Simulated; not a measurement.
**TiO2 (Anatase): convergence and level of theory in optics**

How far do the settings move the optical read-outs of TiO2 (Anatase)?

Method: DFT, PBE, plane-wave PAW, default files, scalar-relativistic, independent-particle optical response without local fields.

## (1) The structure

The structure is tetragonal, space group I4_1/amd (No. 141). The conventional cell has a = 3.784 Å, b = 3.784 Å, c = 9.515 Å, α = 90.00°, β = 90.00°, γ = 90.00°. Nearest to Ti lie 6 O at 1.93 to 1.98 Å. O has 3 Ti at 1.93 to 1.98 Å nearest. Farther neighbours and most contacts between anions are not listed.

## (2) Spectrum

The spectrum is a sum over vertical transitions between filled and empty bands at the fixed density, so many empty bands are needed.

Contents of input.yaml:

```yaml
crystal:
  lattice:
    - [-1.8921, 1.8921, 4.7573]
    - [1.8921, -1.8921, 4.7573]
    - [1.8921, 1.8921, -4.7573]
  atoms:
    - { symbol: Ti, position: [0.75, 0.25, 0.5] }
    - { symbol: Ti, position: [0.0, 0.0, 0.0] }
    - { symbol: O, position: [0.7919, 0.7919, 0.0] }
    - { symbol: O, position: [0.5419, 0.0419, 0.5] }
    - { symbol: O, position: [0.9581, 0.4581, 0.5] }
    - { symbol: O, position: [0.2081, 0.2081, 0.0] }
kpoints:
  mp_grid: { grid: [8, 8, 8] }
scf:
  occupations: { method: fixed }
hamiltonian:
  xc: pbe
  pseudopotentials: { kind: paw }
output:
  optics:
    e_range: [0, 20]
    de: 0.05
    sigma: 0.1
    nscf_kmesh: { grid: [10, 10, 10] }
    bands: { spectra_wanted_up_to: 20 }
```

The run is started by

```
$ dft run input.yaml --threads 4 --pin off --max-ram 8192MiB --backend cpu --events-out ev --progress --plain --runs-dir out
```

Numbers of over 12 decimals in the logs are rounded to 6 here.

The log of the run:

```text
[...]
Crystal: 6 atoms, lattice volume = 68.125 Å³
Basis set: ecut = 420 eV, 1315 PW (Γ), FFT grids on a1+a3, a2+a3, a3
Bands: 30, of which v1, the nominal top of the filled ones, is band 24 counted from 1 (23 counted from 0)
[...]
Space group: I41/amd (ITA 141), of the structure as read, at distance tolerance 4.1e-5 Å
k-points: 59 of 512
[...]
preconditioner: auto → none  [insulator: Δε(μ)=2.180 eV  Ē_g=9.667 eV  n_scr=14 (ndim 8)  ℏωp=25.4 eV  f_vac=0.102  ε∞_Penn≈7.9]
[...]
SCF 1 converged in 9 iterations: F = -7277.470955 eV  dr2 = 9.95e-14
[...]
SCF converged after 9 iterations
Free energy (F): -7277.470955 eV
[...]
Fermi energy:    7.292432 eV
[...]
(head of the table of spectra)
# eps_inf(xx yy zz) = 6.925497 6.925497 6.560140
# eps_inf_bands = all
# eps_inf_summed_bands(xx yy zz) = 6.836932 6.836932 6.472914
# eps_inf_completed(xx yy zz) = 6.925497 6.925497 6.560140
# k_sum = mesh_cells
# eps2_relative_error = 0.0019
# eps_inf_relative_error = 0.0037
# f_sum_n_eff(xx yy zz) = 27.819587 27.819587 27.933704 of n_electrons = 48.000000
# f_sum_n_eff_momentum_only(xx yy zz) = 23.403483 23.403483 23.502629
# n_bands = 59
# n_bands_set_by = photon_energy
# valid_up_to_ev = 30.559358
# evaluated_top_ev = 89.750000
# all_electron_strengths = true
# band_completion = completed
# lanczos_steps = 8
# wanted_up_to_ev = 20.000000
# change_inside_cells = 0.0007 (estimated)
```

Wall time 38 s (4 threads of Arm Neoverse V1, shared host); peak memory 1.9 GiB; 2.4 min of CPU time.

This step gave:

- electronic dielectric constant ε∞, mean over x, y and z (by symmetry where fewer were run): 6.804
- absorption onset, first axis (α over 10⁴ cm⁻¹, or the direct gap if that lies higher): 2.464 eV
- main peak of Im epsilon, first axis: 3.765 eV
- photocurrent from vertical transitions in a film 500 nm thick on a perfect mirror (two passes), AM1.5G, no front reflection, all carriers collected: 6.631 mA/cm²
- least direct gap on the mesh: 2.464 eV
- bands summed: 59
- spectra valid up to: 30.56 eV
- program's estimate of the k-sum error in Im epsilon: 0.19 %
- electrons in the f-sum: 27.82

The Im ε has structure finer than the step of the table below, so its rows give means over 0.5 eV, whole bins alone (the curve runs from 0 to 20 eV). Peaks (eV: height): E ∥ x or y 3.75: 11.1, 4.95: 9.49, 6.90: 8.20, 9.15: 3.65; E ∥ z 3.40: 11.9, 4.25: 12.1, 5.90: 5.15, 7.30: 14.3, 9.05: 6.22.

The Im ε by photon energy; means over each step:

```
photon energy (eV)  E ∥ x or y    E ∥ z
               2.0      5.3e-5        0
               2.5        1.30  0.00593
               3.0        3.20     1.08
               3.5        6.98     9.23
               4.0        10.6     7.68
               4.5        8.29     7.39
               5.0        9.16     3.66
               5.5        5.70     3.43
               6.0        3.82     4.05
               6.5        5.00     5.21
               7.0        7.18     8.88
               7.5        5.66     13.2
               8.0        4.57     7.44
               8.5        2.42     3.78
               9.0        2.94     5.52
               9.5        2.19     3.02
              10.0        1.58     1.56
              10.5        1.35    0.964
              11.0        1.22    0.565
              11.5        1.10    0.354
              12.0        1.27    0.533
              12.5        1.09    0.450
              13.0       0.961    0.545
              13.5        1.02     1.07
              14.0       0.985     1.18
              14.5       0.986     1.20
              15.0        1.04     1.34
              15.5        1.21    0.899
              16.0        1.11    0.904
              16.5        1.27    0.942
              17.0        1.14     1.02
              17.5        1.12     1.08
              18.0       0.944    0.869
              18.5       0.973     1.02
              19.0        1.12    0.950
              19.5        1.44     1.45
```

## (3) Norm-conserving files

Norm-conserving potentials need a higher cutoff and treat the core region otherwise than PAW, so they check the potentials.

This step: DFT, PBE, plane waves, norm-conserving files, scalar-relativistic, independent-particle optical response without local fields.

input.yaml, as its differences from that of step 2:

```diff
@@ -18,3 +18,3 @@
   xc: pbe
-  pseudopotentials: { kind: paw }
+  pseudopotentials: { kind: nc }
 output:
```

The log of the run:

```text
[...]
Crystal: 6 atoms, lattice volume = 68.125 Å³
Basis set: ecut = 1240 eV, 6747 PW (Γ), FFT grids on a1+a3, a2+a3, a3
Bands: 30, of which v1, the nominal top of the filled ones, is band 24 counted from 1 (23 counted from 0)
[...]
k-points: 59 of 512
[...]
SCF 1 converged in 10 iterations: F = -5102.047646 eV  dr2 = 8.65e-8
[...]
SCF converged after 10 iterations
Free energy (F): -5102.047646 eV
[...]
Fermi energy:    7.269540 eV
[...]
(head of the table of spectra)
# eps_inf(xx yy zz) = 6.913253 6.913253 6.554216
# eps_inf_bands = all
# eps_inf_summed_bands(xx yy zz) = 6.827391 6.827391 6.469717
# eps_inf_completed(xx yy zz) = 6.913253 6.913253 6.554216
# k_sum = mesh_cells
# eps2_relative_error = 0.0021
# eps_inf_relative_error = 0.0037
# f_sum_n_eff(xx yy zz) = 28.180399 28.180399 28.289852 of n_electrons = 48.000000
# f_sum_n_eff_momentum_only(xx yy zz) = 41.926676 41.926676 42.031316
# n_bands = 59
# n_bands_set_by = photon_energy
# valid_up_to_ev = 30.570421
# evaluated_top_ev = 89.750000
# band_completion = completed
# lanczos_steps = 14
# wanted_up_to_ev = 20.000000
# change_inside_cells = 0.0007 (estimated)
```

Wall time 2.2 min (4 threads); peak memory 2.6 GiB; 8.4 min of CPU time.

This step gave:

```
electronic dielectric constant ε∞, mean over x, y and z (by symmetry where fewer were run)                                                          : 6.794
absorption onset, first axis (α over 10⁴ cm⁻¹, or the direct gap if that lies higher)                                                               : 2.469 eV
main peak of Im epsilon, first axis                                                                                                                 : 3.769 eV
photocurrent from vertical transitions in a film 500 nm thick on a perfect mirror (two passes), AM1.5G, no front reflection, all carriers collected : 6.568 mA/cm²
least direct gap on the mesh                                                                                                                        : 2.469 eV
spectra valid up to                                                                                                                                 : 30.57 eV
program's estimate of the k-sum error in Im epsilon                                                                                                 : 0.21 %
electrons in the f-sum                                                                                                                              : 28.18
```

The Im ε, E ∥ x or y has structure finer than the step of the table below, so its rows give means over 0.5 eV, whole bins alone (the curve runs from 0 to 20 eV). Peaks (eV: height): base run 3.75: 11.1, 4.95: 9.49, 6.90: 8.20, 9.15: 3.65; norm-conserving files 3.75: 11.1, 4.95: 9.45, 6.95: 8.29, 9.20: 3.68.

The runs together, line E ∥ x or y. Im ε, E ∥ x or y against photon energy; means over each step:

```csv
photon energy (eV),base run,norm-conserving files
2.0,5.3e-5,4.1e-5
2.5,1.30,1.28
3.0,3.20,3.19
3.5,6.98,6.86
4.0,10.6,10.5
4.5,8.29,8.28
5.0,9.16,9.14
5.5,5.70,5.77
6.0,3.82,3.77
6.5,5.00,4.91
7.0,7.18,7.19
7.5,5.66,5.73
8.0,4.57,4.63
8.5,2.42,2.45
9.0,2.94,2.89
9.5,2.19,2.29
10.0,1.58,1.60
10.5,1.35,1.37
11.0,1.22,1.23
11.5,1.10,1.10
12.0,1.27,1.26
12.5,1.09,1.09
13.0,0.961,0.959
13.5,1.02,1.02
14.0,0.985,0.983
14.5,0.986,0.984
15.0,1.04,1.04
15.5,1.21,1.21
16.0,1.11,1.10
16.5,1.27,1.27
17.0,1.14,1.13
17.5,1.12,1.12
18.0,0.944,0.941
18.5,0.973,0.971
19.0,1.12,1.13
19.5,1.44,1.45
```

ε∞ hardly moves (6.804 to 6.794), the least direct gap hardly moves (2.464 to 2.469 eV), the onset hardly moves (2.464 to 2.469 eV) and the main peak hardly moves (3.765 to 3.769 eV), at 3.4 times the base run's time.

## (4) Results

```
electronic dielectric constant ε∞, mean over x, y and z (by symmetry where fewer were run) (independent particles)                                  : 6.80
absorption onset, first axis (α over 10⁴ cm⁻¹, or the direct gap if that lies higher)                                                               : 2.46 eV
main peak of Im epsilon, first axis                                                                                                                 : 3.76 eV
photocurrent from vertical transitions in a film 500 nm thick on a perfect mirror (two passes), AM1.5G, no front reflection, all carriers collected : 6.63 mA/cm²
```

What this shows: ε∞ changes by under 1 % in “norm-conserving files”. Lines 0.1 eV wide carry a tail of absorption under the direct gap, past the threshold already at 2.41 eV. Excitons and phonon-assisted transitions are missing, and so are local fields; PBE gaps are as a rule too small, which pulls the onset down and ε∞ up. In the base run ε includes the program's bounded estimate of what the bands above those summed add. Besides steps told in other documents, this task had 1 step that ran out of time; those not told in a step above aren't shown.

[Logs are printed without paths, hosts, clocks, repeated set-up lines and the standing remarks that a program may print on its own settings, such as how far it seeks lower states.]

[Hosts, paths, dates, database ids (printed as entryN), source tags and the programs' standing remarks are cut or masked in the printed files.]
